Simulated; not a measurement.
# ZnCdSe2: band edges against volume, part 3 of 5

How does the volume move the gap of ZnCdSe2? The cell was relaxed beforehand at this level; its volume lies 6.0 % under that of the starting entry.

DFT PBEsol, scalar-relativistic, plane waves, PAW.

So far, gap on the ground-state mesh (eV): step 2 (tighter thresholds) 0.656; step 3 (another volume, V/V0 1.06) 0.532.

### Step 5. Curvature at the band edges, V/V0 1.06

The curvature is taken from levels at small steps around each extremum, in 13 directions and at two step lengths.

Input file input.yaml:

```yaml
crystal:
  lattice:
    - [4.2118913436, -2.878e-07, 0.0]
    - [-2.1059454225, 3.6476050455, 0.0]
    - [0.0, 0.0, 6.9405247677]
  atoms:
    - { symbol: Zn, position: [0.0, 0.0, 5.52104e-05] }
    - { symbol: Cd, position: [0.6666666667, 0.3333333333, 0.4956128655] }
    - { symbol: Se, position: [0.6666666667, 0.3333333333, 0.1097854231] }
    - { symbol: Se, position: [0.0, 0.0, 0.642546501] }
kpoints:
  mp_grid: { grid: [12, 12, 6] }
hamiltonian:
  xc: pbesol
scf:
  occupations: { method: gaussian, width: 0.01 }
  n_extra_bands: 10
output:
  eigenvalues: true
  eigenstates:
    kpoints:
      - [0.0, 0.0, 0.0]
      - [0.005362747, -0.002681373, 0.0]
      - [0.0, 0.004644275, 0.0]
      - [0.0, 0.0, 0.008836951]
      - [0.003792034, 0.001387981, 0.0]
      - [0.003792035, -0.005180015, 0.0]
      - [0.003792034, -0.001896017, 0.006248668]
      - [0.003792034, -0.001896017, -0.006248668]
      [... 98 more points cut here ...]
checkpoint:
  read: start.run
  write: ck
  compress: false
  write_wavefunctions: false
  write_every: 100000
```

Command:

```console
$ dft run input.yaml --threads 4 --pin off --max-ram 8192MiB --backend cpu --events-out ev --progress --plain --runs-dir out
```

Numbers of over 12 decimals in the logs are rounded to 6 here.

The program printed:

```text
[...]
Crystal: 4 atoms, lattice volume = 106.629 Å³
Basis set: ecut = 420 eV, 2069 PW (Γ)
Bands: 42, of which v1, the nominal top of the filled ones, is band 32 counted from 1 (31 counted from 0)
Symmetry: 6 space group operations
[...]
k-points: 100 of 864 (time reversal used)
[...]
SCF iter   2: F=-22315.699263 eV  HF=-22315.699263 eV  |F-HF|=4.37e-11  |Δ(HF+E_count)|=   1.52e-8  Δρ=3.67e-7  dr2=6.18e-11  ethr=1.00e-12  ⟨swp⟩=5.3  Hψ=13818  notcnv=0
SCF 1 converged in 2 iterations: F = -22315.699263 eV  dr2 = 6.18e-11
[...]
SCF converged after 2 iterations
Free energy (F): -22315.699263 eV
[...]
Internal energy: -22315.699263 eV  (E = F + TS)
E sigma→0 (E₀):  -22315.699263 eV
Fermi energy:    6.740320 eV
[...]
--- Band table (eV; the first three rows and the last of 100) ---
  k-point 0: bands = [... 28 lower, 5.5790, 6.2682, 6.4743, 6.4743, 7.0063, 8.6161, 12.0783, 12.0783, ... 6 higher]
  k-point 1: bands = [... 28 lower, 5.6190, 5.6190, 6.4241, 6.4241, 7.6534, 8.6941, 12.0468, 12.1153, ... 6 higher]
  k-point 2: bands = [... 28 lower, 5.7182, 5.7182, 6.3047, 6.3047, 8.2525, 8.9564, 11.6944, 12.2183, ... 6 higher]
  k-point 99: bands = [... 28 lower, 3.6969, 4.1033, 5.1691, 5.3376, 9.8880, 10.0739, 11.8826, 12.3732, ... 6 higher]
```

It took 13 s on 4 threads of Arm Neoverse V2, shared host; peak memory 0.68 GiB; 52 s of CPU time.

This step gave:

```yaml
gap: 0.532 eV
least_direct_gap_at_the_extrema: 0.532 eV
```

Principal masses from central differences at 0.008 and 0.03 1/Å; none where several bands meet, where no mass tensor could be fitted or where the gap at the point is too small for a parabola. Band extrema:

```
      band  point  k1  k2  k3  valleys in the zone  degeneracy  E - E_VBM (eV)  direct gap there (eV)  m1 (m_e)  m2 (m_e)  m3 (m_e)  DOS mass of one valley (m_e)  conductivity mass (m_e)  non-parabolicity (1/eV)
conduction      Γ   0   0   0                    1           1           0.532                  0.532    0.0573    0.0573    0.0641                        0.0595                   0.0594                      1.6
   valence      Γ   0   0   0                    1           2               0                  0.532         -         -         -                             -                        -                        -
```

Cartesian directions of the cell. Directional masses, by row:

```
      band  point  branch from the edge  offset from the edge (eV)  m along 100 (m_e)  m along 010 (m_e)  m along 001 (m_e)  m along 110 (m_e)  m along 101 (m_e)  m along 011 (m_e)  m along 111 (m_e)
conduction      Γ                     1                          0             0.0573             0.0573             0.0641             0.0573             0.0605             0.0605             0.0594
   valence      Γ                     1                          0               1.54               1.55               1.65               1.55               1.59               1.57                1.6
   valence      Γ                     2                          0              0.059              0.059               1.65              0.059              0.115              0.115             0.0873
```

The band alignment (eV, zero at the valence-band maximum):

```
              energy (eV)
conduction Γ         0.53
   valence Γ         0.00
   valence Γ         0.00
```

At V/V0 = 1.06 the gap is 0.53 eV, from Γ to Γ.

### Step 6. Another volume, V/V0 1.03

The next volume of the series.

The cell differs from the one that the last finished run ended in (a 4.212 → 4.164 Å, b 4.212 → 4.164 Å, c 6.941 → 6.899 Å).

Input file input.yaml:

```yaml
crystal:
  lattice:
    - [4.1643986545, -2.845e-07, 0.0]
    - [-2.0821990809, 3.6064751686, 0.0]
    - [0.0, 0.0, 6.8987973947]
  atoms:
    - { symbol: Zn, position: [0.0, 0.0, 0.0011641984] }
    - { symbol: Cd, position: [0.6666666667, 0.3333333333, 0.4933256997] }
    - { symbol: Se, position: [0.6666666667, 0.3333333333, 0.1093128374] }
    - { symbol: Se, position: [0.0, 0.0, 0.6441972644] }
kpoints:
  mp_grid: { grid: [12, 12, 6] }
hamiltonian:
  xc: pbesol
scf:
  occupations: { method: gaussian, width: 0.02 }
output:
  forces: true
  stress: true
  eigenvalues: true
relax:
  adjacent_minimum: "off"
  f_tol: 0.001
  max_steps: 60
  cell: { stress_tol: 0.02, fix: [volume] }
```

The program printed:

```text
[...]
Crystal: 4 atoms, lattice volume = 103.612 Å³
Basis set: ecut = 420 eV, 1997 PW (Γ), exchange–correlation on 60×60×96 points (8 copies of the dense FFT grid, shifted against one another)
Bands: 39, of which v1, the nominal top of the filled ones, is band 32 counted from 1 (31 counted from 0)
Symmetry: 6 space group operations
[...]
k-points: 100 of 864 (time reversal used)
[...]
cell:  # Å, volume = 103.6117 Å³
    - [4.168306, -2.8474716581004253e-7, -1.2511377964943873e-19]
    - [-2.084153, 3.609859, -1.2511377964942913e-19]
    - [-2.0726515178187704e-19, -3.589937168895203e-19, 6.885869]
  atoms:
    - { symbol: Zn, position: [-2.7815219032691953e-17, 0, 0.000602515] }
    - { symbol: Cd, position: [0.666667, 0.333333, 0.494514] }
    - { symbol: Se, position: [0.666667, 0.333333, 0.109560] }
    - { symbol: Se, position: [-2.7848368530972045e-17, 0, 0.643323] }
[key lines of the parts left out:]
SCF converged after 4 iterations
Free energy (F): -22315.741183 eV
Fermi energy:    7.173099 eV
P = ⅓ Tr σ = -1.5516 GPa (-15.516 kbar)
```

It took 44 s on 4 threads; peak memory 0.71 GiB; 2.8 min of CPU time.

Step by step:

```
step  energy less that of the first step (eV)  largest force component (eV/Å)  pressure (GPa)  volume (Å³)
   1                                   0.0000                          0.0438           -1.59       103.61
   2                                  -0.0004                          0.0155           -1.55       103.61
   3                                  -0.0004                          0.0033           -1.55       103.61
   4                                  -0.0004                          0.0015           -1.55       103.61
   5                                  -0.0004                          0.0006           -1.55       103.61
  6*                                  -0.0004                          0.0006           -1.55       103.61
```

Relaxation steps marked * repeat the geometry before them on a plane-wave basis chosen anew for their cell, so energy and pressure can jump there.

The run keeps the 6 symmetry operations that it works with, so distortions that break them were not tested.

```
conventional cell, symmetrised  before  after  change
                         a (Å)   4.164  4.168  +0.1 %
                         b (Å)   4.164  4.168  +0.1 %
                         c (Å)   6.899  6.886  -0.2 %
              volume (Å³/atom)   25.90  25.90  -0.0 %
```

The relaxed structure:

```cif
data_structure
_symmetry_space_group_name_H-M 'P 1'
_symmetry_Int_Tables_number 1
_cell_length_a 4.1683
_cell_length_b 4.1683
_cell_length_c 6.8859
_cell_angle_alpha 90.000
_cell_angle_beta 90.000
_cell_angle_gamma 120.000
_cell_volume 103.61
loop_
_atom_site_label
_atom_site_type_symbol
_atom_site_fract_x
_atom_site_fract_y
_atom_site_fract_z
_atom_site_occupancy
Zn1 Zn 0.00000 0.00000 0.00060 1
Cd2 Cd 0.66667 0.33333 0.49451 1
Se3 Se 0.66667 0.33333 0.10956 1
Se4 Se 0.00000 0.00000 0.64332 1
```

The cell shrank by 0.0 % in volume. From the first step to the last the energy fell by 0.000 eV, across changes of basis, and the largest move was 0.008 Å (Cd2).

### Step 7. Bands over the whole zone, V/V0 1.03

Input file input.yaml:

```yaml
crystal:
  lattice:
    - [4.1683060983, -2.847e-07, 0.0]
    - [-2.0841528025, 3.6098591142, 0.0]
    - [0.0, 0.0, 6.885869348]
  atoms:
    - { symbol: Zn, position: [0.0, 0.0, 0.0006025147] }
    - { symbol: Cd, position: [0.6666666667, 0.3333333333, 0.4945138059] }
    - { symbol: Se, position: [0.6666666667, 0.3333333333, 0.1095602796] }
    - { symbol: Se, position: [0.0, 0.0, 0.6433233998] }
kpoints:
  mp_grid: { grid: [12, 12, 6] }
  band_path:
    path:
      - [[0.0, 0.0, 0.0], [0.5, 0.0, 0.0], [0.33333333, 0.33333333, 0.0], [0.0, 0.0, 0.0], [0.0, 0.0, 0.5], [0.5, 0.0, 0.5], [0.33333333, 0.33333333, 0.5], [0.0, 0.0, 0.5]]
      - [[0.5, 0.0, 0.5], [0.5, 0.0, 0.0]]
      - [[0.33333333, 0.33333333, 0.5], [0.33333333, 0.33333333, 0.0]]
    npoints: 8
hamiltonian:
  xc: pbesol
scf:
  occupations: { method: gaussian, width: 0.01 }
  n_extra_bands: 10
output:
  eigenvalues: true
  boltztrap: { nscf_kmesh: [12, 12, 6] }
checkpoint:
  read: start.run
  write: ck
  compress: false
  write_wavefunctions: false
  write_every: 100000
```

The program printed:

```text
[...]
Crystal: 4 atoms, lattice volume = 103.612 Å³
Basis set: ecut = 420 eV, 1997 PW (Γ)
Bands: 42, of which v1, the nominal top of the filled ones, is band 32 counted from 1 (31 counted from 0)
Symmetry: 6 space group operations
[...]
k-points: 100 of 864 (time reversal used)
[...]
--- Band table (eV; the first three rows and the last of 100) ---
  k-point 0: bands = [... 28 lower, 5.9239, 6.6414, 6.8763, 6.8763, 7.4694, 9.0625, 12.4660, 12.4660, ... 6 higher]
  k-point 1: bands = [... 28 lower, 5.9649, 5.9649, 6.8242, 6.8242, 8.1079, 9.1447, 12.4295, 12.5031, ... 6 higher]
  k-point 2: bands = [... 28 lower, 6.0660, 6.0660, 6.7013, 6.7013, 8.6993, 9.4269, 12.0889, 12.6059, ... 6 higher]
  k-point 99: bands = [... 28 lower, 3.9356, 4.3986, 5.4985, 5.6561, 10.3154, 10.4897, 12.2425, 12.8042, ... 6 higher]
[key lines of the parts left out:]
SCF converged after 2 iterations
Free energy (F): -22315.741216 eV
Fermi energy:    7.172928 eV
```

It took 15 s on 4 threads; peak memory 0.67 GiB.

### Step 8. Effective masses, V/V0 1.03

input.yaml, the sections that differ from step 7:

```yaml
kpoints:
  mp_grid: { grid: [12, 12, 6] }
output:
  eigenvalues: true
  eigenstates:
    kpoints:
      - [0.0, 0.0, 0.0]
      - [0.005307252, -0.002653626, 0.0]
      - [0.0, 0.004596215, 0.0]
      - [0.0, 0.0, 0.008767361]
      - [0.003752794, 0.001373618, 0.0]
      - [0.003752794, -0.005126412, 0.0]
      - [0.003752794, -0.001876397, 0.006199461]
      - [0.003752794, -0.001876397, -0.006199461]
      [... 98 more points cut here ...]
# crystal, hamiltonian, scf, checkpoint: as in step 7
```

The program printed:

```text
[...]
Crystal: 4 atoms, lattice volume = 103.612 Å³
Basis set: ecut = 420 eV, 1997 PW (Γ)
Bands: 42, of which v1, the nominal top of the filled ones, is band 32 counted from 1 (31 counted from 0)
Symmetry: 6 space group operations
[...]
k-points: 100 of 864 (time reversal used)
[...]
--- Band table (eV; the first three rows and the last of 100) ---
  k-point 0: bands = [... 28 lower, 5.9239, 6.6414, 6.8763, 6.8763, 7.4694, 9.0625, 12.4660, 12.4660, ... 6 higher]
  k-point 1: bands = [... 28 lower, 5.9649, 5.9649, 6.8242, 6.8242, 8.1079, 9.1447, 12.4295, 12.5031, ... 6 higher]
  k-point 2: bands = [... 28 lower, 6.0660, 6.0660, 6.7013, 6.7013, 8.6993, 9.4269, 12.0889, 12.6059, ... 6 higher]
  k-point 99: bands = [... 28 lower, 3.9356, 4.3986, 5.4985, 5.6561, 10.3154, 10.4897, 12.2425, 12.8042, ... 6 higher]
[key lines of the parts left out:]
SCF converged after 2 iterations
Free energy (F): -22315.741216 eV
Fermi energy:    7.172928 eV
```

Run time: 13 s. Hardware: 4 threads; peak memory 0.67 GiB; 50 s of CPU time.

At V/V0 = 1.03 the gap is 0.59 eV, from Γ to Γ, against 0.53 eV (Γ to Γ) at 1.06.

### Step 9. Another volume, V/V0 0.97

The next volume of the series.

The cell differs from the one that the last finished run ended in (a 4.168 → 4.082 Å, b 4.168 → 4.082 Å, c 6.886 → 6.762 Å).

Input file input.yaml:

```yaml
crystal:
  lattice:
    - [4.0819135315, -2.789e-07, 0.0]
    - [-2.0409565242, 3.5350409538, 0.0]
    - [0.0, 0.0, 6.7621514588]
  atoms:
    - { symbol: Zn, position: [0.0, 0.0, 0.0011641984] }
    - { symbol: Cd, position: [0.6666666667, 0.3333333333, 0.4933256997] }
    - { symbol: Se, position: [0.6666666667, 0.3333333333, 0.1093128374] }
    - { symbol: Se, position: [0.0, 0.0, 0.6441972644] }
kpoints:
  mp_grid: { grid: [12, 12, 6] }
hamiltonian:
  xc: pbesol
scf:
  occupations: { method: gaussian, width: 0.02 }
output:
  forces: true
  stress: true
  eigenvalues: true
relax:
  adjacent_minimum: "off"
  f_tol: 0.001
  max_steps: 60
  cell: { stress_tol: 0.02, fix: [volume] }
```

The program printed:

```text
[...]
Crystal: 4 atoms, lattice volume = 97.576 Å³
Basis set: ecut = 420 eV, 1919 PW (Γ), exchange–correlation on 60×60×96 points (8 copies of the dense FFT grid, shifted against one another)
Bands: 39, of which v1, the nominal top of the filled ones, is band 32 counted from 1 (31 counted from 0)
Symmetry: 6 space group operations
[...]
k-points: 100 of 864 (time reversal used)
[...]
cell:  # Å, volume = 97.5760 Å³
    - [4.077366, -2.7859822820190856e-7, -3.0461995788987077e-19]
    - [-2.038683, 3.531103, 0]
    - [-5.046374333905348e-19, -2.697631704156316e-19, 6.777244]
  atoms:
    - { symbol: Zn, position: [-2.7803669072593976e-17, 0, 0.00166153] }
    - { symbol: Cd, position: [0.666667, 0.333333, 0.492040] }
    - { symbol: Se, position: [0.666667, 0.333333, 0.109119] }
    - { symbol: Se, position: [-2.7850561518011643e-17, 0, 0.645180] }
[key lines of the parts left out:]
SCF converged after 5 iterations
Free energy (F): -22315.739413 eV
Fermi energy:    8.123267 eV
P = ⅓ Tr σ = 1.8306 GPa (18.306 kbar)
```

Elapsed: 33 s, on 4 threads; peak memory 0.69 GiB; 2.2 min of CPU time.

Relaxation path:

```
step  energy less that of the first step (eV)  largest force component (eV/Å)  pressure (GPa)  volume (Å³)
   1                                   0.0000                          0.0496            1.89        97.58
   2                                  -0.0005                          0.0091            1.83        97.58
   3                                  -0.0005                          0.0015            1.83        97.58
   4                                  -0.0005                          0.0003            1.83        97.58
  5*                                  -0.0005                          0.0002            1.83        97.58
```

Relaxation steps marked * repeat the geometry before them on a plane-wave basis chosen anew for their cell, so energy and pressure can jump there.

The run keeps the 6 symmetry operations that it works with, so distortions that break them were not tested.

```
conventional cell, symmetrised  before  after  change
                         a (Å)   4.082  4.077  -0.1 %
                         b (Å)   4.082  4.077  -0.1 %
                         c (Å)   6.762  6.777  +0.2 %
              volume (Å³/atom)   24.39  24.39  +0.0 %
```

The relaxed structure:

```xyz
4
Lattice="4.0774 0.0000 0.0000 -2.0387 3.5311 0.0000 0.0000 0.0000 6.7772" Properties=species:S:1:pos:R:3 pbc="T T T"
Zn    0.0000    0.0000    0.0113
Cd    2.0387    1.1770    3.3347
Se    2.0387    1.1770    0.7395
Se    0.0000    0.0000    4.3725
```

The cell grew by 0.0 % in volume. From the first step to the last the energy fell by 0.001 eV, across changes of basis, and the largest move was 0.009 Å (Cd2).

### Step 10. Band mesh and path, V/V0 0.97

Input file input.yaml:

```yaml
crystal:
  lattice:
    - [4.0773659172, -2.786e-07, 0.0]
    - [-2.0386827173, 3.5311026041, 0.0]
    - [0.0, 0.0, 6.7772439507]
  atoms:
    - { symbol: Zn, position: [0.0, 0.0, 0.001661532] }
    - { symbol: Cd, position: [0.6666666667, 0.3333333333, 0.4920397535] }
    - { symbol: Se, position: [0.6666666667, 0.3333333333, 0.1091192025] }
    - { symbol: Se, position: [0.0, 0.0, 0.6451795119] }
kpoints:
  mp_grid: { grid: [12, 12, 6] }
  band_path:
    path:
      - [[0.0, 0.0, 0.0], [0.5, 0.0, 0.0], [0.33333333, 0.33333333, 0.0], [0.0, 0.0, 0.0], [0.0, 0.0, 0.5], [0.5, 0.0, 0.5], [0.33333333, 0.33333333, 0.5], [0.0, 0.0, 0.5]]
      - [[0.5, 0.0, 0.5], [0.5, 0.0, 0.0]]
      - [[0.33333333, 0.33333333, 0.5], [0.33333333, 0.33333333, 0.0]]
    npoints: 8
hamiltonian:
  xc: pbesol
scf:
  occupations: { method: gaussian, width: 0.01 }
  n_extra_bands: 10
output:
  eigenvalues: true
  boltztrap: { nscf_kmesh: [12, 12, 6] }
checkpoint:
  read: start.run
  write: ck
  compress: false
  write_wavefunctions: false
  write_every: 100000
```

The program printed:

```text
[...]
Crystal: 4 atoms, lattice volume = 97.576 Å³
Basis set: ecut = 420 eV, 1919 PW (Γ)
Bands: 42, of which v1, the nominal top of the filled ones, is band 32 counted from 1 (31 counted from 0)
Symmetry: 6 space group operations
[...]
k-points: 100 of 864 (time reversal used)
[...]
--- Band table (eV; the first three rows and the last of 100) ---
  k-point 0: bands = [... 28 lower, 6.6853, 7.4585, 7.7628, 7.7628, 8.4834, 10.0439, 13.3137, 13.3137, ... 6 higher]
  k-point 1: bands = [... 28 lower, 6.7288, 6.7288, 7.7062, 7.7062, 9.1065, 10.1337, 13.2596, 13.3515, ... 6 higher]
  k-point 2: bands = [... 28 lower, 6.8344, 6.8344, 7.5746, 7.5746, 9.6798, 10.4563, 12.9473, 13.4539, ... 6 higher]
  k-point 99: bands = [... 28 lower, 4.4592, 5.0502, 6.2196, 6.3518, 11.2376, 11.3759, 13.0176, 13.6439, ... 6 higher]
[key lines of the parts left out:]
SCF converged after 2 iterations
Free energy (F): -22315.739438 eV
Fermi energy:    8.123125 eV
```

The job ended after 14 s (4 threads; peak memory 0.66 GiB).

Electronic bands along the path, in eV, zero at the Fermi level of the run; v1 is the highest filled band, c1 the lowest empty one:

```
    point     v4     v3     v2     v1    c1    c2    c3    c4
        Γ  -1.44  -0.67  -0.36  -0.36  0.36  1.92  5.19  5.19
  halfway  -2.73  -2.13  -1.13  -0.80  2.29  3.04  4.69  5.48
        M  -3.65  -2.68  -2.17  -1.22  2.47  3.03  4.12  5.82
  halfway  -3.69  -3.11  -2.30  -1.86  3.58  3.63  3.98  5.94
        K  -4.14  -2.81  -2.70  -2.40  3.23  4.63  4.78  6.37
  halfway  -3.15  -2.48  -1.29  -1.17  2.80  3.84  4.47  4.82
        Γ  -1.44  -0.67  -0.36  -0.36  0.36  1.92  5.19  5.19
  halfway  -1.34  -1.34  -0.48  -0.48  1.33  2.14  4.96  5.27
        A  -1.22  -1.22  -0.63  -0.63  1.70  2.57  4.77  5.41
  halfway  -2.38  -1.96  -1.83  -1.19  2.67  3.25  4.26  5.09
        L  -2.33  -2.22  -2.05  -1.69  2.12  2.44  3.84  4.64
  halfway  -3.11  -2.54  -2.01  -1.80  2.77  2.94  4.46  5.17
        H  -3.66  -3.07  -1.90  -1.77  3.11  3.25  4.89  5.52
  halfway  -2.39  -2.21  -1.94  -1.64  3.10  3.60  4.34  5.08
        A  -1.22  -1.22  -0.63  -0.63  1.70  2.57  4.77  5.41
jump to L  -2.33  -2.22  -2.05  -1.69  2.12  2.44  3.84  4.64
  halfway  -3.09  -2.54  -1.91  -1.42  2.12  2.77  4.41  5.04
        M  -3.65  -2.68  -2.17  -1.22  2.47  3.03  4.12  5.82
jump to H  -3.66  -3.07  -1.90  -1.77  3.11  3.25  4.89  5.52
  halfway  -3.96  -2.68  -2.31  -2.28  3.80  3.85  3.99  5.85
        K  -4.14  -2.81  -2.70  -2.40  3.23  4.63  4.78  6.37
```

On this path the gap is direct, 0.72 eV, with the valence top at Γ and the conduction bottom at Γ.

(Continued in part 4 of 5.)

[Launcher and loader lines and one remark on files are left out of these logs.]

[Logs are printed without paths, hosts, clocks, repeated set-up lines and the standing remarks that a program may print on its own settings, such as how far it seeks lower states.]

[Hosts, paths, dates, database ids (printed as entryN), source tags and the programs' standing remarks are cut or masked in the printed files.]
